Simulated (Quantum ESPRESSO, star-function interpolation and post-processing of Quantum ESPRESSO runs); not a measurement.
# Band filling, carrier mass and thermopower of n-type zincblende BP at 10²¹ electrons per cm³

Electrons added to cubic boron phosphide fill the bottom of its conduction band. Anyone judging the heavily doped crystal as a contact layer or a transparent conductor wants to know how far the Fermi level rises, since this pushes the absorption edge upward, and how heavy the carriers at that level are. The thermopower belongs to the same question, as it can be measured on the same sample. The first attempt below contains an error, which is found and corrected further on.

## Valleys and data

The gap of zincblende BP is indirect. The valence band ends at Γ, and the conduction band has its minima on the six lines from Γ to X. Each minimum lies inside the zone and is a whole ellipsoid, with one heavy and two light directions.

| quantity | symbol | value | unit | origin |
| --- | --- | --- | --- | --- |
| temperature | $T$ | 300 | K | chosen condition |
| electron density | $n$ | 1.00×10²¹ | cm⁻³ | chosen condition |
| longitudinal mass of the conduction valley at the point 0.83 of the way from Γ to X | $m_l$ | 1.27 | m₀ | computed [1] |
| transverse mass (twofold) of the conduction valley at the point 0.83 of the way from Γ to X | $m_t$ | 0.227 | m₀ | computed [1] |
| number of equivalent valleys | $g$ | 6 | – | computed [1] |
| non-parabolicity α of E(1 + αE) = ħ²k²/2m, from the computed band at two small steps from the extremum, mean over the light directions | $\alpha$ | 0.38 | 1/eV | computed [1] |

[1] Computed: Quantum ESPRESSO 7.5, DFT PBE, scalar-relativistic, plane waves, PseudoDojo norm-conserving pseudopotentials, table sr-pbe-0.4.1-standard.

Constants: $k_B$ = 8.6173×10⁻⁵ eV/K; $\hbar^2/2m_0$ = 3.81 eV Å².

The masses and α are computed values. The bands are taken as unchanged by doping.

Stretching each wave-vector component by $\sqrt{m_d/m_i}$ turns the ellipsoid into a sphere. The volume is kept if $m_d$ is the geometric mean:

$$m_d=(m_l m_t^2)^{1/3}=(1.27\times0.227^2)^{1/3}\,m_0=0.403\,m_0$$

## First attempt at the Fermi level

At $T=0$ each valley holds $n/g$ electrons in a sphere of radius $k_F$. Wave vectors have the density $1/(2\pi)^3$ per unit volume of crystal, so $(4\pi/3)k_F^3/(2\pi)^3=n/g$. With 1 cm⁻³ = 10⁻²⁴ Å⁻³,

$$k_F=\left(\frac{6\pi^2n}{g}\right)^{1/3}=\left(\frac{6\pi^2\times1.00\times10^{21}\times10^{-24}}{6}\right)^{1/3}=0.2145\ \text{Å}^{-1}$$

A parabolic band then gives

$$E_0=\frac{\hbar^2k_F^2}{2m_d}=\frac{3.81\times0.2145^2}{0.403}=0.4350\ \text{eV}$$

## The check and the repair

For a single spherical valley the result should reduce to the free-electron gas, $n=k_F^3/3\pi^2$. It gives $k_F^3/6\pi^2$ instead. Putting the radius back into the free-electron law for six valleys, $6\times0.2145^3/3\pi^2$, yields about 0.002 Å⁻³, or 2×10²¹ cm⁻³, twice the density we started from.

The count took one electron per wave vector, but each holds two, one for each spin. The sphere was therefore twice too large in volume. Correctly,

$$k_F=\left(\frac{3\pi^2n}{g}\right)^{1/3}=\left(\frac{3\pi^2\times1.00\times10^{21}\times10^{-24}}{6}\right)^{1/3}=0.1703\ \text{Å}^{-1}$$

$$E_0=\frac{3.81\times0.1703^2}{0.403}=0.2742\ \text{eV}$$

## A band that flattens

Kane's form, $E(1+\alpha E)=\hbar^2k^2/2m_d$, lets the mass grow with energy. The density fixes $k_F$ as before, so the right-hand side at the Fermi surface is still $E_0$:

$$E_F=\frac{\sqrt{1+4\alpha E_0}-1}{2\alpha}=\frac{\sqrt{1+4\times0.38\times0.2742}-1}{2\times0.38}=0.2504\ \text{eV}$$

## Going to 300 K

The thermal energy is $k_BT=8.6173\times10^{-5}\times300=0.02585$ eV, about a tenth of $E_F$, so the first Sommerfeld term suffices. At fixed density it lowers the chemical potential by $(\pi^2/6)(k_BT)^2D'/D$, where $D(E)$ is the density of states. For the parabola, $D'/D=1/2E_0$ and

$$\mu_{par}=0.2742-\frac{\pi^2}{12}\,\frac{0.02585^2}{0.2742}=0.2722\ \text{eV}$$

In Kane's band $D\propto\sqrt{E(1+\alpha E)}\,(1+2\alpha E)$, and $2\alpha E_F=0.1903$. Hence

$$\frac{D'}{D}=\frac{1+2\alpha E_F}{2E_0}+\frac{2\alpha}{1+2\alpha E_F}=\frac{1.1903}{2\times0.2742}+\frac{2\times0.38}{1.1903}=2.809\ \text{eV}^{-1}$$

$$\mu_K=0.2504-\frac{\pi^2}{6}\times0.02585^2\times2.809=0.2473\ \text{eV}$$

## Mass and thermopower

Conduction averages the inverse masses, and the velocity mass $\hbar k/v$ grows by $1+2\alpha E_F$:

$$m_c(E_F)=\frac{3}{1/m_l+2/m_t}(1+2\alpha E_F)=\frac{3}{1/1.27+2/0.227}\times1.1903\,m_0=0.372\,m_0$$

Mott's formula is $S=(\pi^2/3)(k_B^2T/q)\,d\ln\sigma/dE$ with $q=-e$. At constant relaxation time $\sigma(E)\propto k^3/m(E)$. The parabola has the slope $3/(2E_0)$, and with $k_B/e=86.173$ μV/K

$$S_{par}=-\frac{\pi^2}{2}\times86.173\times\frac{0.02585}{0.2742}=-40.1\ \mu\text{V/K}$$

For Kane's band $\sigma\propto[E(1+\alpha E)]^{3/2}/(1+2\alpha E)$, so

$$S_K=-\frac{\pi^2}{3}\times86.173\times0.02585\times\left(\frac{1.5\times1.1903}{0.2742}-\frac{2\times0.38}{1.1903}\right)=-43.0\ \mu\text{V/K}$$

## Against the full band

The reference is a Boltzmann calculation over the whole computed PBE band, also with rigid bands and a constant relaxation time. It tests the valley model, not the functional.

| quantity | model | reference value | unit | model less reference |
| --- | --- | --- | --- | --- |
| chemical potential from the band edge, parabolic | 0.2722 | 0.2432 (a) | eV | +0.0290 (+11.9 %) |
| chemical potential from the band edge, Kane | 0.2473 | 0.2432 (a) | eV | +0.0041 (+1.7 %) |
| conductivity mass ne²τ/σ | 0.372 | 0.419 (a) | m₀ | −0.0470 (−11.2 %) |
| thermopower, Kane | −43.0 | −41.0 (a) | μV/K | −2.0 (−4.9 %) |
| thermopower, parabolic | −40.1 | −41.0 (a) | μV/K | +0.90 (+2.2 %) |

(a) Full calculation: star-function interpolation and post-processing of Quantum ESPRESSO runs, DFT PBE, scalar-relativistic, plane waves, PseudoDojo norm-conserving pseudopotentials, table sr-pbe-0.4.1-standard.

The parabola puts the level 0.0290 eV too high because the real band flattens away from its edge. Kane's form removes most of that, leaving 0.0041 eV.

This close hit should not be read as proof of six separate ellipsoids. Along its axis each one reaches $k_F\sqrt{m_l/m_d}$, roughly 0.3 Å⁻¹, from its centre. With the lattice constant $a$ of the computed cell, about 4.5 Å, the remaining 0.17 of the line $\Gamma X=2\pi/a$ is only about 0.24 Å⁻¹ long. The model's ellipsoids therefore run past X and overlap their neighbours. The overlap counts some states twice, which by itself puts the level too low. A band heavier than Kane's form with this α, which the conductivity mass below calls for, means that the model puts it too high. The small miss is what remains of errors with opposite signs.

The conductivity mass is 11.2 % too small. Flattening along the axis has the right sign but cannot be the whole cause: the heavy direction supplies only about 8 % of the summed inverse mass, so even losing all of it would not suffice. The transverse motion must also be heavier than Kane's form allows. This is plausible, since α was taken within a few hundredths of an inverse ångström of the minimum and is extrapolated to the Fermi surface.

The parabola's thermopower lies nearer the reference than Kane's, but by cancellation. With the reference's Fermi level it would give about −45 μV/K; its level is too high and its factor 3/2 too large. In a real sample the scattering law matters more. If $\tau\propto E^r$, the parabolic slope becomes $(r+3/2)/E$, and acoustic-phonon scattering, with $r=-1/2$, reduces the parabola's magnitude by a third. In the full band, a relaxation time inverse to the density of states reduces the magnitude by roughly 40 %.

## What limits the accuracy

At this density the Fermi level stands about 0.25 eV above the band edge, with a carrier mass near 0.4 $m_0$ and a thermopower near −40 μV/K at constant relaxation time. Because the gap is indirect, the onset of phonon-assisted absorption moves up by this filling alone, less the narrowing of the gap by doping.

The least certain input is α. Differentiating Kane's equation at fixed $E_0$ gives

$$\frac{dE_F}{d\alpha}=-\frac{E_F^2}{1+2\alpha E_F}\approx-0.05\ \text{eV}^2$$

An α half as large again lowers the level by about 0.01 eV and raises the conductivity mass by about 7 %. Matching the reference mass would take nearly twice the present α, which would drop the level about 0.01 eV below the reference. No single α serves both, so at this filling the model is good to a few per cent for the level and to about a tenth for the mass.

Measured cost of this study's runs, whether or not they are used above (Quantum ESPRESSO's pw.x, PBE, BP, 2 atoms, cutoff 76 Ry), all on 4 MPI ranks of Arm Neoverse V1, shared host:

| run | k-mesh | dense mesh | wall time |
| --- | --- | --- | --- |
| cell relaxation | 8×8×8 | – | 11 s |
| SCF | 8×8×8 | – | 3.1 s |
| states at fixed density | 16×16×16 | 16×16×16 | 13 s |
| bands at fixed density | – | – | 11 s |

Each time is that of one step. Some steps read the files of earlier runs, which need not all be listed here.

[Starting structures of one or more of these runs were taken from the Crystallography Open Database.]
